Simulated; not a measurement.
# The antisite H_Al in AlH3 (R-3c) at charge +2, part 2 of 2

One charge state (+2) of a antisite in AlH3 (R-3c), run in a cell of 64 host atoms with 1 Al taken out and 1 H put in.

Plane-wave PAW DFT, LDA and r2SCAN; relaxation and single points of a defect supercell at fixed charge in a uniform background.

So far: Set-up; Relaxation, LDA.

## 2. Relaxation, LDA (continued)

Level of this step: plane-wave PAW DFT, LDA; relaxation of all atoms of a defect supercell at fixed charge in a uniform background.

The steps of the relaxation (22 of 28):

```
step  energy less that of the first step (eV)  largest force component (eV/Å)
   1                                   0.0000                          0.8516
   2                                  -1.3031                          0.8112
   4                                  -3.0464                          0.8995
   5                                  -3.7790                          0.9889
   6                                  -4.5779                          1.3959
   7                                  -5.3658                          1.7565
   9                                  -7.1213                          1.7610
  10                                  -7.9312                          1.1062
  11                                  -8.3267                          1.1974
  13                                  -9.2034                          0.9404
  14                                  -9.4326                          0.6136
  15                                  -9.5544                          0.3502
  16                                  -9.6414                          0.1827
  18                                  -9.7665                          0.2370
  19                                  -9.8063                          0.1607
  20                                  -9.8179                          0.3484
  22                                  -9.7788                          0.2263
  23                                  -9.8266                          0.0685
  24                                  -9.8192                          0.1063
  25                                  -9.8282                          0.0164
  27                                  -9.8275                          0.0654
  28                                  -9.8287                          0.0182
```

Relaxation steps 22, 24, 27 were tried and not accepted.

The atoms that moved most (Å, from the sites as typed, ahead of the random displacement, the mean shift of all atoms taken out):

```
atom      dx      dy      dz  length
 H28  -0.096   2.562  -0.268   2.577
 H43  -0.508  -1.309  -1.856   2.327
 H58   0.426   1.125  -1.263   1.744
 H13  -0.467   0.280  -0.035   0.545
 H56  -0.106  -0.308   0.410   0.524
 H38   0.090   0.279   0.305   0.423
Al41   0.189  -0.280   0.249   0.419
 H47   0.105  -0.288   0.174   0.353
```

The largest force component ends at 0.0182 eV/Å, within the tolerance of 0.02 eV/Å. The energy fell by 9.83 eV, counted from the randomly displaced start.

Neighbours of H58 at the end:

```
atom  distance (Å)
 H38         0.802
 H20         2.018
Al33         2.019
 H13         2.111
 H23         2.138
 H40         2.196
 H21         2.289
 H35         2.330
 H28         2.348
```

Among the atoms that came to bonding distance: H43–H13 0.80 Å (from 2.41); H56–H28 0.80 Å (from 2.44); H38–H58 0.80 Å (from 1.71).

## 3. Levels and charges at this geometry

Defect states can disperse in a cell of this size, so the energy is taken again at a 2×2×2 shifted mesh, on the relaxed structure. This run also reports how far each state near the gap is spread.

The sampling is now a 2×2×2 shifted mesh.

File qp2.point/input.yaml:

```yaml
crystal:
  checkpoint: "../qp2.relax.run"
  host: checkpoint
total_charge: 2
basis:
  ecutwfc: 420
  xc_grid: 2
hamiltonian:
  xc: lda
kpoints:
  mp_grid: { grid: [2, 2, 2], shift: [0.5, 0.5, 0.5] }
scf:
  occupations: { method: fermi_dirac, width: 0.01 }
  max_iter: 60
output:
  forces: true
  eigenvalues: true
  charged_corrections:
    epsilon: [5.15, 5.15, 5.35]
    static_epsilon: [11.67, 11.67, 14.54]
    defect_position: [0.5, 0.5, 0.5]
  eigenstates: { localisation: true }
  populations: true
checkpoint:
  write: "../qp2.point.run"
  compress: false
  write_wavefunctions: false
  write_every: 100000
```

On the command line:

```bash
$ dft run input.yaml --threads 2 --pin off --max-ram 3768MiB --backend cpu --events-out ev --progress --plain --runs-dir out
```

Numbers of over 12 decimals in the logs are rounded to 6 here.

The log of the run:

```text
[...]
crystal.checkpoint: the structure is that of <dir>, a `relax` run, at its step 28: its result, under lda at a charge of 2 e; 64 atoms read, 0 with a starting moment; no density is read with it (checkpoint.read); crystal.structure_sha256 for this input is
[...]
Crystal: 64 atoms, lattice volume = 497.759 Å³
Basis set: ecut = 420 eV, 9777 PW (Γ), exchange–correlation on 128×128×128 points (8 copies of the dense FFT grid, shifted against one another)
Bands: 110, of which v1, the nominal top of the filled ones, is band 46 counted from 1 (45 counted from 0)
Symmetry: 1 space group operations
[...]
k-points: 4 of 8 (time reversal used)
[...]
SCF iter   1: F=—  HF=-8464.674939 eV  |F-HF|=—  |Δ(HF+E_count)|=         —  Δρ=1.05e-2  dr2=7.95e-1  ethr=1.77e-3  ⟨swp⟩=5.5  Hψ=2044  notcnv=0  defer=168
[...]
SCF iter   7: F=-8464.365624 eV  HF=-8464.365624 eV  |F-HF|=2.55e-9  |Δ(HF+E_count)|=   2.58e-7  Δρ=1.51e-6  dr2=2.06e-8  ethr=1.09e-10  ⟨swp⟩=15.2  Hψ=3435  notcnv=0
SCF 1 converged in 7 iterations: F = -8464.365624 eV  dr2 = 2.06e-8
[...]
SCF converged after 7 iterations
Free energy (F): -8464.365624 eV
[...]
Internal energy: -8464.365624 eV  (E = F + TS)
E sigma→0 (E₀):  -8464.365624 eV
Fermi energy:    3.089086 eV
[...]
--- Forces (eV/Å), atoms counted from 1 ---
  atom   1  Al    -0.02215209     0.00775207    -0.09663376
  atom   2  Al     0.04631203     0.01178917    -0.01824319
  [... 10 atoms left out ...]
  atom  13  H     -0.09813613     0.10852709     0.12649481
  [... 7 atoms left out ...]
  atom  21  H     -0.06815945    -0.04901779    -0.05252436
  [... 1 atom left out ...]
  atom  23  H      0.10445379    -0.01791507     0.18821700
  [... 4 atoms left out ...]
  atom  28  H      0.04593328    -0.14000228     0.09566099
  [... 9 atoms left out ...]
  atom  38  H     -0.00579731    -0.11000164    -0.02625471
  atom  39  H     -0.04365924     0.03073236     0.04250940
  [... 3 atoms left out ...]
  atom  43  H      0.02382950     0.02225133     0.05173590
  [... 8 atoms left out ...]
  atom  52  H     -0.04194935     0.05837477     0.00726721
  [... 3 atoms left out ...]
  atom  56  H      0.02073390     0.06520125    -0.18834338
  [... 1 atom left out ...]
  atom  58  H     -0.01638397    -0.05411582     0.16108954
  [... 6 atoms left out ...]
  max |Σ_I F_I| component: 1.85e-5 eV/Å
[...]
F Makov-Payne    = n/a  (the rows are of the electrons' constant alone; dft place-levels tells what screens the charge)
[...]
--- Band table (eV) ---
[...]
[... further k-points left out ...]
--- Löwdin populations: 64 sites ---
  site symbol       q [e]
     0     Al      2.3302
     1     Al      2.3563
  [... 10 atoms left out ...]
    12      H      0.9021
  [... 7 atoms left out ...]
    20      H      1.1927
  [... 1 atom left out ...]
    22      H      1.2174
  [... 4 atoms left out ...]
    27      H      0.9113
  [... 9 atoms left out ...]
    37      H      0.9226
    38      H      1.1809
  [... 3 atoms left out ...]
    42      H      0.9337
  [... 8 atoms left out ...]
    51      H      1.1813
  [... 3 atoms left out ...]
    55      H      0.9237
  [... 1 atom left out ...]
    57      H      0.9148
  [... 6 atoms left out ...]
  spilling = 0.009405 (of n_electrons = 92.000000)
```

The job ended after 21 s (2 threads of Arm Neoverse V2, shared host; peak memory 0.87 GiB; 40 s of CPU time).

Under LDA at a 2×2×2 shifted mesh the largest force component on this structure is 0.19 eV/Å, so it isn't at rest in these settings.

States next to the filling edge at the first k-point, on the run's own zero (eigenstates.tsv). The participation number counts the atoms that a state is spread over, of 64; bands count from 0.

```
spin  band  energy (eV)  occupation  participation  largest share on  share
both    40        0.809        2.00           31.8                H3   0.07
both    41        0.839        2.00           32.0               H62   0.06
both    42        1.013        2.00           35.6               H52   0.05
both    43        1.155        2.00           27.4                H3   0.09
both    44        1.242        2.00           24.8                H8   0.08
both    45        1.433        2.00            7.5               H23   0.35
both    46        4.425        0.00           45.2              Al25   0.05
both    47        4.786        0.00           55.9              Al25   0.04
both    48        4.894        0.00           57.5              Al49   0.03
both    49        5.002        0.00           55.4              Al41   0.03
both    50        5.372        0.00           55.8              Al41   0.03
```

Under LDA at the first k-point of a 2×2×2 shifted mesh, the highest filled state is spread over 7 of 64 atoms, and the lowest empty one, 2.99 eV above it, is spread over 45 of 64 atoms.

Löwdin populations of the atoms near the centre, and their excess over far atoms of the same element, which can also hold differences between inequivalent host sites (the log counts sites from 0):

```
atom  distance from the centre (Å)  electrons  excess
 H13                          1.41      0.902  -0.276
 H23                          1.67      1.217   0.039
 H28                          1.74      0.911  -0.267
 H58                          1.74      0.915  -0.264
 H38                          1.82      0.923  -0.256
 H56                          1.84      0.924  -0.255
 H43                          1.85      0.934  -0.245
 H21                          2.93      1.193   0.014
```

## 4. Single point, r2SCAN

r2SCAN on the same structure is run to see how far the result rests on the functional, though not on the errors that semilocal functionals share; the sampling changes too, to the zone centre alone, so differences hold both changes.

The sampling is now the zone centre alone.

File qp2.r2scan/input.yaml:

```yaml
crystal:
  checkpoint: "../qp2.relax.run"
  host: checkpoint
total_charge: 2
basis:
  ecutwfc: 500
  xc_grid: 2
hamiltonian:
  xc: r2scan
kpoints:
  mp_grid: { grid: [1, 1, 1] }
scf:
  occupations: { method: fermi_dirac, width: 0.01 }
  max_iter: 60
output:
  forces: true
  eigenvalues: true
  charged_corrections:
    epsilon: [5.15, 5.15, 5.35]
    static_epsilon: [11.67, 11.67, 14.54]
    defect_position: [0.5, 0.5, 0.5]
checkpoint:
  write: "../qp2.r2scan.run"
  compress: false
  write_wavefunctions: false
  write_every: 100000
```

The log of the run:

```text
[...]
Crystal: 64 atoms, lattice volume = 497.759 Å³
Basis set: ecut = 500 eV, 12605 PW (Γ), exchange–correlation on 144×144×144 points (8 copies of the dense FFT grid, shifted against one another)
Bands: 110, of which v1, the nominal top of the filled ones, is band 46 counted from 1 (45 counted from 0)
Symmetry: 1 space group operations
[...]
k-points: 1
[...]
SCF iter   1: F=—  HF=-8894.066046 eV  |F-HF|=—  |Δ(HF+E_count)|=         —  Δρ=1.03e-2  dr2=8.46e-1  dr2_τ=2.41e-1  ethr=1.77e-3  ⟨swp⟩=5.0  Hψ=481  notcnv=0  defer=52
[...]
SCF iter   3: F=—  HF=-8894.142635 eV  |F-HF|=—  |Δ(HF+E_count)|=   5.38e-2  Δρ=1.59e-3  dr2=7.86e-3  dr2_τ=3.05e-4  ethr=3.01e-4  ⟨swp⟩=3.0  Hψ=112  notcnv=0
[...]
--- Forces (eV/Å), atoms counted from 1 ---
  atom   1  Al    -0.00831549     0.00478235    -0.01142970
  atom   2  Al    -0.00130622    -0.01591356    -0.01373377
  [... 10 atoms left out ...]
  atom  13  H      0.82753511    -0.45107332     0.23276289
  [... 7 atoms left out ...]
  atom  21  H     -0.17742244     0.02611272     0.01074591
  [... 1 atom left out ...]
  atom  23  H     -0.11303781     0.18881631    -0.05952125
  [... 4 atoms left out ...]
  atom  28  H      0.10514014    -0.60035362     0.89422048
  [... 9 atoms left out ...]
  atom  38  H     -0.49395482    -0.53063378    -0.76093082
  atom  39  H      0.05178821     0.14999012     0.01792468
  [... 3 atoms left out ...]
  atom  43  H     -0.86538036     0.48784379    -0.12243837
  [... 8 atoms left out ...]
  atom  52  H     -0.08869671     0.13074393     0.03971624
  [... 3 atoms left out ...]
  atom  56  H     -0.01036608     0.53166300    -0.92419533
  [... 1 atom left out ...]
  atom  58  H      0.54990811     0.43362555     0.81264979
  [... 6 atoms left out ...]
  max |Σ_I F_I| component: 1.62e-4 eV/Å
[...]
--- Band table (eV) ---
[...]
[key lines of the parts left out:]
SCF converged after 7 iterations
Free energy (F): -8894.144557 eV
Fermi energy:    2.907129 eV
```

Run time: 7.6 s. Hardware: 2 threads; peak memory 0.75 GiB.

Under r2SCAN at the zone centre alone the largest force component on this structure is 0.92 eV/Å, so it isn't at rest in these settings. Filled and empty levels lie 3.36 eV apart, against 2.45 eV under LDA at the same k-points.

## 5. One more run at this charge

The first relaxation is repeated from another random start, with a change in its input.

File qp2.try0/input.yaml:

```yaml
crystal:
  lattice:
    - [4.29437445, 2.47935828, 7.79164247]
    - [-4.29437445, 2.47935828, 7.79164247]
    - [0.0, -4.95871645, 7.7916425]
  atoms:
    - { symbol: Al, position: [0.25, 0.25, 0.25] }
    - { symbol: Al, position: [0.0, 0.0, 0.0] }
[... 10 atom lines left out ...]
    - { symbol: H, position: [0.45360754, 0.29639246, 0.625] }
    - { symbol: H, position: [0.125, 0.45360754, 0.79639246] }
[... 8 atom lines left out ...]
    - { symbol: H, position: [0.29639246, 0.625, 0.45360754] }
[... 3 atom lines left out ...]
    - { symbol: H, position: [0.20360754, 0.875, 0.54639246] }
    - { symbol: H, position: [0.375, 0.54639246, 0.70360754] }
[... 9 atom lines left out ...]
    - { symbol: H, position: [0.625, 0.45360754, 0.29639246] }
    - { symbol: H, position: [0.79639246, 0.125, 0.45360754] }
[... 3 atom lines left out ...]
    - { symbol: H, position: [0.70360754, 0.375, 0.54639246] }
[... 4 atom lines left out ...]
    - { symbol: H, position: [0.54639246, 0.20360754, 0.875] }
[... 3 atom lines left out ...]
    - { symbol: H, position: [0.875, 0.54639246, 0.20360754] }
[... 3 atom lines left out ...]
    - { symbol: H, position: [0.54639246, 0.70360754, 0.375] }
[... 1 atom line left out ...]
    - { symbol: H, position: [0.5, 0.5, 0.5] }
[... 5 atom lines left out ...]
    - { symbol: H, position: [0.54639246, 0.70360754, 0.875] }
  host:
    repeats: [2, 2, 2]
    atoms:
      - { symbol: Al, position: [0.5, 0.5, 0.5] }
      - { symbol: Al, position: [0.0, 0.0, 0.0] }
      # ... 6 more atoms of the perfect host
total_charge: 2
basis:
  ecutwfc: 420
  xc_grid: 2
hamiltonian:
  xc: lda
kpoints:
  mp_grid: { grid: [1, 1, 1] }
scf:
  occupations: { method: fixed }
  max_iter: 60
output:
  forces: true
  charged_corrections:
    epsilon: [5.15, 5.15, 5.35]
    static_epsilon: [11.67, 11.67, 14.54]
    defect_position: [0.5, 0.5, 0.5]
relax:
  f_tol: 0.02
  max_steps: 40
  random_displacement: { amplitude: 0.03, seed: 6442 }
  constraints:
    - { sites: [0, 1, 2, 3, 4, 5, 6, 7, 8, 9, 10, 11, 13, 14, 15, 16, 17, 18, 19, 20, 21, 23, 24, 25, 26, 28, 29, 30, 31, 32, 33, 34, 35, 36, 38, 39, 40, 41, 43, 44, 45, 46, 47, 48, 49, 50, 51, 52, 53, 54, 56, 58, 59, 60, 61, 62, 63], fix: xyz }
```

The log of the run:

```text
[...]
Crystal: 64 atoms, lattice volume = 497.759 Å³
Basis set: ecut = 420 eV, 9777 PW (Γ), exchange–correlation on 128×128×128 points (8 copies of the dense FFT grid, shifted against one another)
Bands: 110, of which v1, the nominal top of the filled ones, is band 46 counted from 1 (45 counted from 0)
Symmetry: 1 space group operations
k-points: 1
[...]
SCF iter   1: F=—  HF=-8455.314381 eV  |F-HF|=—  |Δ(HF+E_count)|=         —  Δρ=2.27e-2  dr2=7.69e0  ethr=1.77e-3  ⟨swp⟩=4.0  Hψ=361  notcnv=0  defer=62
[...]
SCF iter  10: F=-8453.448958 eV  HF=-8453.448958 eV  |F-HF|=1.76e-7  |Δ(HF+E_count)|=   4.63e-6  Δρ=1.72e-5  dr2=1.71e-6  ethr=1.09e-8  ⟨swp⟩=3.0  Hψ=177  notcnv=0
SCF 1 converged in 10 iterations: F = -8453.448958 eV  dr2 = 1.71e-6
[...]
relax step   1: F+E_penalty+E_count = -8453.44895791 eV  Δ(F+E_penalty+E_count) = +0.000e0 eV  max|allowed force component| = 7.755e-1 eV/Å  Δτ_max = 0.0000 Å  (10 SCF iters, dr2 threshold 1.00e-5 eV, accepted)
[... from here on, the SCF cycles and remarks between the steps are left out, and one step in 5 is shown ...]
relax step   2: F+E_penalty+E_count = -8454.39434822 eV  Δ(F+E_penalty+E_count) = -9.454e-1 eV  max|allowed force component| = 8.399e-1 eV/Å  Δτ_max = 0.1948 Å  (6 SCF iters, dr2 threshold 3.76e-5 eV, accepted)
relax step   5: F+E_penalty+E_count = -8456.80040716 eV  Δ(F+E_penalty+E_count) = -5.203e-1 eV  max|allowed force component| = 1.182e0 eV/Å  Δτ_max = 0.1951 Å  (5 SCF iters, dr2 threshold 1.00e-4 eV, accepted)
[...]
atom  28  H      0.01073683    -0.00658277    -0.00121289
  [... 9 atoms left out ...]
  atom  38  H      0.00763562     0.00439198    -0.00141139
  atom  39  H     -0.51219393     0.06536977    -0.07479655
  [... 3 atoms left out ...]
  atom  43  H      0.00229994    -0.00190070    -0.01796332
  [... 8 atoms left out ...]
  atom  52  H     -0.39871033    -0.48221056     0.11307957
  [... 3 atoms left out ...]
  atom  56  H      0.00092872     0.00011835     0.00085581
  [... 1 atom left out ...]
  atom  58  H      0.00494549     0.00417246     0.00133048
  [... 6 atoms left out ...]
  max |Σ_I F_I| component: 8.23e-5 eV/Å
[...]
E_corr1          = +0.432046  (monopole, in the medium of both constants, with the held ions' static answer)
[...]
--- Band table (eV) ---
[...]
--- Relaxed structure (30 steps of the walk, 28 accepted, 0 SCFs on fresh bases) ---
  F+E_penalty+E_count = -8462.03828311 eV   max|allowed force component| = 1.796e-2 eV/Å
  atoms:
    - { symbol: Al, position: [0.250000, 0.250000, 0.25] }
    - { symbol: Al, position: [0.0, 0.0, 0.0] }
[...]
- { symbol: H, position: [0.442025, 0.327780, 0.629918] }
[...]
- { symbol: H, position: [0.270647, 0.662380, 0.488018] }
[...]
- { symbol: H, position: [0.203608, 0.875, 0.546392] }
    - { symbol: H, position: [0.381707, 0.533922, 0.701591] }
[...]
- { symbol: H, position: [0.670936, 0.350558, 0.538746] }
    - { symbol: H, position: [0.796392, 0.125000, 0.453608] }
    [... 3 atoms left out ...]
    - { symbol: H, position: [0.398311, 0.435003, 0.682268] }
    [... 8 atoms left out ...]
    - { symbol: H, position: [0.875000, 0.546392, 0.203608] }
    [... 3 atoms left out ...]
    - { symbol: H, position: [0.728692, 0.414426, 0.499374] }
    [... 1 atom left out ...]
    - { symbol: H, position: [0.294994, 0.566428, 0.481410] }
    [... 6 atoms left out ...]
[key lines of the parts left out:]
SCF converged after 5 iterations
Free energy (F): -8462.038283 eV
Fermi energy:    1.322105 eV
```

It took 45 s on 2 threads; peak memory 0.47 GiB; 82 s of CPU time.

The run converged with other settings, drawn as a test and not checked for convergence; the results below rest on the first set.

What was changed: neighbours alone relax (within 2.8 A).

Its energy stands 1.186 eV above that of the sound run.

From the caveats of place-levels on the LDA run of this state at a 2×2×2 shifted mesh, each cut to its opening words:

- charge +2: how wide its charge is, is not read beside other atoms or cores, and a band state would take no correction
- charge +2: its alignment with the host at atomic sites is doubtful: the bonds of the host's hydrogens, which are not read, differ in the charged cell from the host's by [...]
- charge +2: the host's ions (past the first shell or, of a walk that freed a part, those that it held) aren't shown at rest: they stand up to 0.337 Å off their sites, 1.15 [...]
- charge +2: its sublattices stand up to 0.0342 Å off the host's, which by the two runs' forces adds about +0.02 eV to its energy against the host's, and moves the band [...]
- charge +2: its displacements don't fall off away from the defect: farther atoms stand 0.058 Å off the host's places

## 6. Outcome

```
charge                                                                 : +2
total moment                                                           : none, the run has no spin polarisation
energy gained in the first finished relaxation of this state as set up : 9.83 eV, from the randomly displaced start
largest displacement from the ideal sites (LDA)                        : 2.58 Å
neighbours of H58 (LDA)                                                : H 0.80, H 2.02, Al 2.02, H 2.11, H 2.14, H 2.20 Å
correction by place-levels, image charge and alignment (LDA)           : 0.19 eV
move of H58 off its site                                               : 1.74 Å
highest filled state at the first k-point                              : spread over 7 of 64 atoms
lowest empty state at the first k-point                                : 2.99 eV above it, spread over 45 of 64 atoms
```

**Reading.** At charge +2 the cell relaxes by 9.83 eV from its start (a figure that depends in part on that start) in its first finished relaxation; after the last one (LDA) atoms stand up to 2.58 Å from the ideal sites; at the first k-point the highest filled state is spread over 7 of 64 atoms and the lowest empty one lies 2.99 eV above it. place-levels (LDA) holds charge +2 at 0 μB, and puts (+2/+1) at 2.30 eV (with band filling) (no change of the lowest state) above the valence top, with a gap of 2.28 eV. The energy fell by 9.829 eV from the randomly displaced start; against the sites as typed, H28 ends farthest off, by 2.58 Å, once the mean shift is taken out. H58 ends 1.74 Å from where it was put, so the defect's name tells the start alone. Under LDA at a 2×2×2 shifted mesh the largest force component on this structure is 0.19 eV/Å, so it isn't at rest in these settings. What this leaves open: the images are only 8.6 Å apart; LDA makes the gap too small and tends to spread out bound carriers; force components of up to 0.19 eV/Å remain in a run at the final settings.

[Logs are printed without paths, hosts, clocks, repeated set-up lines and the standing remarks that a program may print on its own settings, such as how far it seeks lower states.]

[Hosts, paths, dates, database ids (printed as entryN), source tags and the programs' standing remarks are cut or masked in the printed files.]

[A defect's name tells the site on which it was built; relaxed atoms can leave that site.]

[For some hosts the program warned that the k-mesh of the response run may be too coarse for force constants and the static dielectric constant; such warnings are not shown here.]
